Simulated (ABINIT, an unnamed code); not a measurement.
# A GW chain in ABINIT: CuCl (R3m), part 2 of 3

Aim: the G0W0 gap of CuCl (R3m) on LDA, step by step.

ABINIT 10.8.3; LDA and many-body steps on it, plane waves. Known limits of the many-body steps: not at the basis limit; d shell near the gap, gap tends to lie low; coarse k mesh.

So far. Step 2 (Ground state): The gap is direct, at Γ.

In doubt: a PseudoDojo file used here is known to give poor structures and forces, which bears on pressures, cells, forces and phonons.

## 3. Bands along the symmetry lines

Level of this step: DFT, LDA, plane waves, norm-conserving pseudopotentials (ABINIT).

Levels along a band path, at the cheap level, show where the edges lie and whether the meshes to come will hold them.

The input, run.abi:

```
acell 3*1.0 Angstrom
rprim 
  1.917158992637 1.106872260478 3.068559507900
  -1.917158992637 1.106872260478 3.068559507900
  -0.000000000000 -2.213744520957 3.068559507900
ntypat 2
znucl 29 17
natom 2
typat 1 2
xred 
  0.987294000000 0.987294000000 0.987294000000
  0.245706000000 0.245706000000 0.245706000000
pp_dirpath "pseudos"
pseudos "Cu.upf, Cl.upf"
ecut 38
iscf -2
irdden 1
kptopt 0
nkpt 59
kpt 
  0.00000000 0.00000000 0.00000000
  0.06250000 0.06250000 0.06250000
  0.12500000 0.12500000 0.12500000
  0.18750000 0.18750000 0.18750000
  0.25000000 0.25000000 0.25000000
  0.31250000 0.31250000 0.31250000
  0.37500000 0.37500000 0.37500000
  0.43750000 0.43750000 0.43750000
  0.50000000 0.50000000 0.50000000
  0.53082379 0.46917621 0.50000000
  0.56164757 0.43835243 0.50000000
  0.59247136 0.40752864 0.50000000
  0.62329514 0.37670486 0.50000000
  0.65411893 0.34588107 0.50000000
  0.68494272 0.31505728 0.50000000
  0.71576650 0.28423350 0.50000000
  0.74659029 0.25340971 0.50000000
  0.50000000 -0.25340971 0.25340971
  0.50000000 -0.22173350 0.22173350
  0.50000000 -0.19005728 0.19005728
  0.50000000 -0.15838107 0.15838107
  0.50000000 -0.12670486 0.12670486
  0.50000000 -0.09502864 0.09502864
  0.50000000 -0.06335243 0.06335243
  0.50000000 -0.03167621 0.03167621
  0.50000000 0.00000000 0.00000000
  0.43750000 0.00000000 0.00000000
  0.37500000 0.00000000 0.00000000
  0.31250000 0.00000000 0.00000000
  0.25000000 0.00000000 0.00000000
  0.18750000 0.00000000 0.00000000
  0.12500000 0.00000000 0.00000000
  0.06250000 0.00000000 0.00000000
  0.00000000 0.00000000 0.00000000
  0.04708811 -0.04708811 0.00000000
  0.09417621 -0.09417621 0.00000000
  0.14126432 -0.14126432 0.00000000
  0.18835242 -0.18835242 0.00000000
  0.23544053 -0.23544053 0.00000000
  0.28252864 -0.28252864 0.00000000
  0.32961674 -0.32961674 0.00000000
  0.37670485 -0.37670485 0.00000000
  0.62329515 0.00000000 0.37670485
  0.60788326 0.00000000 0.39211674
  0.59247136 0.00000000 0.40752864
  0.57705947 0.00000000 0.42294053
  0.56164758 0.00000000 0.43835242
  0.54623568 0.00000000 0.45376432
  0.53082379 0.00000000 0.46917621
  0.51541189 0.00000000 0.48458811
  0.50000000 0.00000000 0.50000000
  0.43750000 0.00000000 0.43750000
  0.37500000 0.00000000 0.37500000
  0.31250000 0.00000000 0.31250000
  0.25000000 0.00000000 0.25000000
  0.18750000 0.00000000 0.18750000
  0.12500000 0.00000000 0.12500000
  0.06250000 0.00000000 0.06250000
  0.00000000 0.00000000 0.00000000
istwfk *1
nband 20
nbdbuf 2
tolwfr 1e-08
nstep 40
prtwf 0
prtvol 0
indata_prefix "in"
outdata_prefix "out"
tmpdata_prefix "tmp"
```

The run is started by

```sh
$ OMP_NUM_THREADS=1 mpirun -n 4 abinit run.abi > log
```

Numbers of over 12 decimals in the logs are rounded to 6 here.

Log:

```text
.Version 10.8.3 of ABINIT. v10.8.2 released Aug 2026.

 Symmetries : space group R3 m (#160); Bravais hR (rhombohedral)
[... echo of the input left out ...]
== DATASET  1 ==================================================================
-   mpi_nproc: 4, omp_nthreads: 1 (-1 if OMP is not activated)

--- !DatasetInfo
iteration_state: {dtset: 1, }
dimensions: {natom: 2, nkpt: 59, mband: 20, nsppol: 1, nspinor: 1, nspden: 1, mpw: 2970, }
cutoff_energies: {ecut:  38.0, pawecutdg:  -1.0, }
electrons: {nelect:   2.60000000E+01, charge:   0.00000000E+00, occopt:   1.00000000E+00, tsmear:   1.00000000E-02, }

 Real(R)+Recip(G) space primitive vectors, cartesian coordinates (Bohr,Bohr^-1):
 R(1)=  3.6229054  2.0916854  5.7987371  G(1)=  0.1380108  0.0796806  0.0574838
 R(2)= -3.6229054  2.0916854  5.7987371  G(2)= -0.1380108  0.0796806  0.0574838
 R(3)=  0.0000000 -4.1833709  5.7987371  G(3)=  0.0000000 -0.1593611  0.0574838
 Unit cell volume ucvol=  2.6365623E+02 bohr^3
 Angles (23,13,12)=  6.08862747E+01  6.08862747E+01  6.08862747E+01 degrees

 getcut: wavevector=  0.0000  0.0000  0.0000  ngfft=  40  40  40
         ecut(hartree)=     38.000   => boxcut(ratio)=   2.01632

--- Pseudopotential description ------------------------------------------------
- Cu Generated using ONCVPSP code by D. R. Hamann
- 29.00000  19.00000  180309                  znucl, zion, pspdat
12 -1012 2 -1 1456                            pspcod,pspxc,lmax,lloc,mmax
     nproj     2     2     2
  pspatm : epsatm=   21.75811831
         --- l  ekb(1:nproj) -->
             0    4.991760   -0.405763
             1   -3.530089   -0.777937
             2   -6.934749   -2.529723
 pspatm: atomic psp has been read  and splines computed

- Cl Generated using ONCVPSP code by D. R. Hamann
- 17.00000   7.00000  180309                  znucl, zion, pspdat
12 -1012 2 -1 1016                            pspcod,pspxc,lmax,lloc,mmax
     nproj     2     2     2
  pspatm : epsatm=    8.88507506
         --- l  ekb(1:nproj) -->
[...]
pspatm: atomic psp has been read  and splines computed

--------------------------------------------------------------------------------

================================================================================
 prteigrs : about to open file out_EIG
 Non-SCF case, kpt    1 (  0.00000  0.00000  0.00000), residuals and eigenvalues=
  7.84E-09  2.80E-09  7.05E-09  2.62E-09  6.86E-09  3.56E-09  1.00E-08  3.27E-09
  2.08E-09  2.71E-09  8.38E-09  4.84E-09  4.04E-09  8.70E-09  2.16E-09  3.23E-09
  2.78E-09  7.61E-09  1.71E-06  4.39E-09
 -3.9035E+00 -2.3549E+00 -2.3549E+00 -2.3543E+00 -4.6803E-01 -3.0100E-02
 -3.0100E-02 -2.0949E-02  9.4788E-02  9.4788E-02  1.4990E-01  1.5429E-01
  1.5429E-01  1.6882E-01  3.9183E-01  3.9183E-01  4.0356E-01  5.7511E-01
  5.7511E-01  6.1255E-01
 Non-SCF case, kpt    2 (  0.06250  0.06250  0.06250), residuals and eigenvalues=
[...]
5.6834E-01  6.2142E-01
 Non-SCF case, kpt    3 (  0.12500  0.12500  0.12500), residuals and eigenvalues=
[...]
7.97E-09  6.97E-09  3.02E-07  9.28E-06
[...]
5.5546E-01  6.2901E-01
[...]
Non-SCF case, kpt   58 (  0.06250  0.00000  0.06250), residuals and eigenvalues=
[...]
5.7631E-01  6.2483E-01
 Non-SCF case, kpt   59 (  0.00000  0.00000  0.00000), residuals and eigenvalues=
[...]
-3.0100E-02 -2.0949E-02  9.4788E-02  9.4788E-02  1.4990E-01  1.5429E-01
  1.5429E-01  1.6882E-01  3.9183E-01  3.9183E-01  4.0356E-01  5.7511E-01
  5.7511E-01  6.1255E-01

--- !ResultsGS
iteration_state: {dtset: 1, }
comment   : Summary of ground state results
lattice_vectors:
- [  3.6229054,   2.0916854,   5.7987371, ]
- [ -3.6229054,   2.0916854,   5.7987371, ]
- [ -0.0000000,  -4.1833709,   5.7987371, ]
lattice_lengths: [   7.15024,    7.15024,    7.15024, ]
lattice_angles: [ 60.886,  60.886,  60.886, ] # degrees, (23, 13, 12)
lattice_volume:   2.6365623E+02
convergence: {deltae:  0.000E+00, res2:  0.000E+00, residm:  9.995E-09, diffor:  0.000E+00, }
etotal    :  -2.05884412E+02
entropy   :   0.00000000E+00
fermie    :   1.54294507E-01
cartesian_stress_tensor: null
pressure_GPa: null
xred      :
- [  9.8729E-01,   9.8729E-01,   9.8729E-01, Cu]
- [  2.4571E-01,   2.4571E-01,   2.4571E-01, Cl]
cartesian_forces: null
force_length_stats: {min: null, max: null, mean: null, }

 Integrated electronic density in atomic spheres:
 ------------------------------------------------
 Atom  Sphere_radius  Integrated_density
[...]
================================================================================

 ----iterations are completed or convergence reached----

 Mean square residual over all n,k,spin=   50.754E-10; max=  99.951E-10
 reduced coordinates (array xred) for    2 atoms
       0.987294000000      0.987294000000      0.987294000000
       0.245706000000      0.245706000000      0.245706000000

 cartesian coordinates (angstrom) at end:
[...]
length scales=  1.889726125908  1.889726125908  1.889726125908 bohr
              =  1.000000000000  1.000000000000  1.000000000000 angstroms
 prteigrs : about to open file out_EIG
 Eigenvalues (hartree) for nkpt=  59  k points:
 kpt#   1, nband= 20, wtk=  1.00000, kpt=  0.0000  0.0000  0.0000 (reduced coord)
[...]
kpt#   2, nband= 20, wtk=  1.00000, kpt=  0.0625  0.0625  0.0625 (reduced coord)
[...]
kpt#   3, nband= 20, wtk=  1.00000, kpt=  0.1250  0.1250  0.1250 (reduced coord)
[...]
kpt#  58, nband= 20, wtk=  1.00000, kpt=  0.0625  0.0000  0.0625 (reduced coord)
[...]
0.40480    0.55677    0.57631    0.62483
 kpt#  59, nband= 20, wtk=  1.00000, kpt=  0.0000  0.0000  0.0000 (reduced coord)
  -3.90346   -2.35487   -2.35487   -2.35434   -0.46803   -0.03010   -0.03010   -0.02095
   0.09479    0.09479    0.14990    0.15429    0.15429    0.16882    0.39183    0.39183
   0.40356    0.57511    0.57511    0.61255

== END DATASET(S) ==============================================================
================================================================================

 -outvars: echo values of variables after computation  --------
            nband          20
             nkpt          59
          spgroup         160
 [... the other variables as echoed above ...]

 Calculation completed.
```

Numbers from this step:

```
gap                        : 0.3954 eV
k of the valence top       : 0, 0, 0
k of the conduction bottom : 0, 0, 0
least direct gap           : 0.3954 eV
```

The gap is 0.395 eV, as in the run before at this level.

The electronic bands at the labelled points (eV, zero at the top of the highest filled band):

```csv
point,band 10,band 11,band 12,band 13,band 14,band 15,band 16,band 17
Γ,-1.62,-0.12,0.00,0.00,0.40,6.46,6.46,6.78
halfway,-1.62,-0.90,-0.25,-0.25,2.04,5.92,6.95,6.95
T,-1.53,-1.41,-0.54,-0.54,2.60,6.75,6.82,6.82
halfway,-1.57,-1.39,-0.99,-0.73,3.90,5.39,6.87,8.01
H2,-1.72,-1.44,-1.23,-0.88,4.90,5.19,7.21,7.68
jump to H0,-1.72,-1.44,-1.23,-0.88,4.90,5.19,7.21,7.68
halfway,-1.60,-1.44,-1.06,-0.75,4.11,5.53,6.91,8.18
L,-1.55,-1.49,-0.71,-0.60,2.79,6.67,6.99,7.17
halfway,-1.62,-0.96,-0.33,-0.32,2.10,5.88,7.12,7.14
Γ,-1.62,-0.12,0.00,0.00,0.40,6.46,6.46,6.78
halfway,-1.58,-1.08,-0.84,-0.32,2.94,5.85,6.62,7.44
S0,-1.55,-1.48,-1.15,-0.98,4.16,4.95,7.93,9.12
jump to S2,-1.55,-1.48,-1.15,-0.98,4.16,4.95,7.93,9.12
halfway,-1.57,-1.46,-1.17,-1.13,3.59,4.51,8.38,10.14
F,-1.50,-1.43,-1.22,-1.20,3.25,4.36,8.60,10.88
halfway,-1.52,-0.77,-0.66,-0.65,2.71,4.84,8.04,8.07
Γ,-1.62,-0.12,0.00,0.00,0.40,6.46,6.46,6.78
```

## 4. Empty states on the mesh, 4×4×4 mesh, 109 bands

The sums over transitions need many empty states on a uniform mesh; this step solves for them.

The input, run.abi:

```
acell 3*1.0 Angstrom
rprim 
  1.917158992637 1.106872260478 3.068559507900
  -1.917158992637 1.106872260478 3.068559507900
  -0.000000000000 -2.213744520957 3.068559507900
ntypat 2
znucl 29 17
natom 2
typat 1 2
xred 
  0.987294000000 0.987294000000 0.987294000000
  0.245706000000 0.245706000000 0.245706000000
pp_dirpath "pseudos"
pseudos "Cu.upf, Cl.upf"
ecut 38
ngkpt 4 4 4
nshiftk 1
shiftk 0 0 0
kptopt 1
chksymbreak 0
irdden 1
istwfk *1
nband 109
prtvol 0
optdriver 6
gwr_task "HDIAGO"
paral_kgb 0
occopt 1
indata_prefix "in"
outdata_prefix "out"
tmpdata_prefix "tmp"
```

Log:

```text
[banner, memory and clock lines left out]
.Version 10.8.3 of ABINIT. v10.8.2 released Aug 2026.

 Symmetries : space group R3 m (#160); Bravais hR (rhombohedral)
[... echo of the input left out ...]
== DATASET  1 ==================================================================
-   mpi_nproc: 4, omp_nthreads: 1 (-1 if OMP is not activated)

--- !DatasetInfo
iteration_state: {dtset: 1, }
dimensions: {natom: 2, nkpt: 13, mband: 109, nsppol: 1, nspinor: 1, nspden: 1, mpw: 2970, }
cutoff_energies: {ecut:  38.0, pawecutdg:  -1.0, }
electrons: {nelect:   2.60000000E+01, charge:   0.00000000E+00, occopt:   1.00000000E+00, tsmear:   1.00000000E-02, }

.Using double precision arithmetic; gwpc =  8

- Reading GS density from: in_DEN

--- Pseudopotential description ------------------------------------------------
- Cu Generated using ONCVPSP code by D. R. Hamann
- 29.00000  19.00000  180309                  znucl, zion, pspdat
12 -1012 2 -1 1456                            pspcod,pspxc,lmax,lloc,mmax
     nproj     2     2     2
  pspatm : epsatm=   21.75811831
         --- l  ekb(1:nproj) -->
             0    4.991760   -0.405763
             1   -3.530089   -0.777937
             2   -6.934749   -2.529723
 pspatm: atomic psp has been read  and splines computed

- Cl Generated using ONCVPSP code by D. R. Hamann
- 17.00000   7.00000  180309                  znucl, zion, pspdat
12 -1012 2 -1 1016                            pspcod,pspxc,lmax,lloc,mmax
     nproj     2     2     2
  pspatm : epsatm=    8.88507506
         --- l  ekb(1:nproj) -->
             0    8.195043    0.715728
             1    3.854313    1.104197
             2   -2.920207   -0.831515
 pspatm: atomic psp has been read  and splines computed

   7.96723027E+02                                ecore*ucvol(ha*bohr**3)

 Total charge density [el/Bohr^3]
)     Maximum=    4.4092E+00  at reduced coord.    0.0250    0.0250    0.9000
)     Minimum=    2.0793E-03  at reduced coord.    0.5000    0.5000    0.5000
   Integrated=    2.6000E+01

 === KS gaps after direct diagonalization ===
 Direct band gap semiconductor
 Fundamental gap:     0.395 (eV)
   VBM:     4.199 (eV) at k: [ 0.0000E+00,  0.0000E+00,  0.0000E+00]
   CBM:     4.594 (eV) at k: [ 0.0000E+00,  0.0000E+00,  0.0000E+00]
 Direct gap:         0.395 (eV) at k: [ 0.0000E+00,  0.0000E+00,  0.0000E+00]

== END DATASET(S) ==============================================================

 -outvars: echo values of variables after computation  --------
           etotal      0.0000000000E+00
            nband         109
             nkpt          13
          spgroup         160
 [... the other variables as echoed above ...]

 Calculation completed.
```

This step gave:

- gap: 0.3953 eV
- k of the valence top: 0, 0, 0
- k of the conduction bottom: 0, 0, 0
- least direct gap: 0.3953 eV
- k points computed: 13
- lowest point of the top converged band, above the valence top: 89.1996 eV

On this mesh the gap is 0.395 eV.

## 5. Screening, 4×4×4 mesh, 101 bands, screening to 176.9 eV

The RPA dielectric matrix is built and inverted for each q.

This step: RPA screening on LDA, plane waves, norm-conserving pseudopotentials.

run.abi: that of step 4 with these lines changed.

```diff
@@ -20,10 +20,11 @@
 chksymbreak 0
-irdden 1
 istwfk *1
-nband 109
-prtvol 0
-optdriver 6
-gwr_task "HDIAGO"
-paral_kgb 0
 occopt 1
+irdwfk 1
+optdriver 3
+nband 101
+ecuteps 6.5
+inclvkb 2
+awtr 1
+symchi 1
 indata_prefix "in"
```

Log:

```text
.Version 10.8.3 of ABINIT. v10.8.2 released Aug 2026.

 Symmetries : space group R3 m (#160); Bravais hR (rhombohedral)
[... echo of the input left out ...]
== DATASET  1 ==================================================================
-   mpi_nproc: 4, omp_nthreads: 1 (-1 if OMP is not activated)

--- !DatasetInfo
iteration_state: {dtset: 1, }
dimensions: {natom: 2, nkpt: 13, mband: 101, nsppol: 1, nspinor: 1, nspden: 1, mpw: 2970, }
cutoff_energies: {ecut:  38.0, pawecutdg:  -1.0, }
electrons: {nelect:   2.60000000E+01, charge:   0.00000000E+00, occopt:   1.00000000E+00, tsmear:   1.00000000E-02, }

 SCREENING: Calculation of the susceptibility and dielectric matrices

 Based on a program developped by R.W. Godby, V. Olevano, G. Onida, and L. Reining.
 Incorporated in ABINIT by V. Olevano, G.-M. Rignanese, and M. Torrent.
.Using double precision arithmetic ; gwpc =  8

[... cell and pseudopotentials left out ...]
--------------------------------------------------------------------------------

 ==== K-mesh for the wavefunctions ====
 Number of points in the irreducible wedge :    13
[... list of points left out ...]
 Together with  6 symmetry operations and time-reversal symmetry
 yields    64 points in the full Brillouin Zone.

 ==== Q-mesh for the screening function ====
 Number of points in the irreducible wedge :    13
[... list of points left out ...]
 Together with  6 symmetry operations and time-reversal symmetry
 yields    64 points in the full Brillouin Zone.

 setmesh: FFT mesh size selected  =    27x   27x   27
          total number of points  =        19683

 vcoul_init : cutoff-mode = AUXILIARY_FUNCTION
 q-points for optical limit:   1
     1)      0.000010    0.000020    0.000030

- screening: taking advantage of time-reversal symmetry
- Maximum band index for partially occupied states nbvw = 13
- Remaining bands to be divided among processors   nbcw = 88
- Number of bands treated by each node ~22

 Number of electrons calculated from density =   26.0000; Expected =   26.0000
 average of density, n =  0.098613
 r_s =    1.3427
 omega_plasma =   30.2917 [eV]

 calculating chi0 at frequencies [eV] :
  1    0.000000E+00    0.000000E+00
  2    0.000000E+00    3.029167E+01

--------------------------------------------------------------------------------
  q-point number  1        q = ( 0.000000, 0.000000, 0.000000) [r.l.u.]
--------------------------------------------------------------------------------
[... chi0 elements left out ...]
 For q-point:  0.000010 0.000020 0.000030
  dielectric constant =  23.7753
  dielectric constant without local fields =  24.3618

  Average fulfillment of the sum rule on Im[epsilon] for q-point    1 :     48.14  [%]
[... wings left out ...]
  q-point number  2        q = ( 0.250000, 0.000000, 0.000000) [r.l.u.]
--------------------------------------------------------------------------------
[... chi0 elements left out ...]
  Average fulfillment of the sum rule on Im[epsilon] for q-point    2 :     56.83  [%]

 [... 11 further q-points ...]
```

Numbers from this step:

| Property | Result |
| --- | --- |
| ε∞ with local fields, on this mesh, along the program's q direction | 23.78 |
| the same without local fields | 24.36 |
| plasma frequency | 30.29 eV |
| plane waves in the screening matrix | 181 |

Local fields lower ε∞ by 2 %. On a Γ-centred mesh this coarse the value itself is usually too large, while a short band sum pulls it down.

(Part 2 of 3 ends here.)

[Paths, hosts, dates, memory and timing lines, banners, echoed tables and standing remarks are left out of the program output.]

[Logs are printed without paths, hosts, clocks, repeated set-up lines and the standing remarks that a program may print on its own settings, such as how far it seeks lower states.]

[Runs of the session that timed out or met a known fault of the program may be left out.]

[Hosts, paths, dates, database ids (printed as entryN), source tags and the programs' standing remarks are cut or masked in the printed files.]

[G0W0 gaps are taken among the corrected bands and points alone; a level outside them can change the order at an edge.]

[Where the unnamed code stands beside ABINIT at settings called matched, ABINIT's density can come from a denser mesh and the files from another edition; pairs whose starting gaps differed by over 0.03 eV were left out, so agreement reads better than it is.]
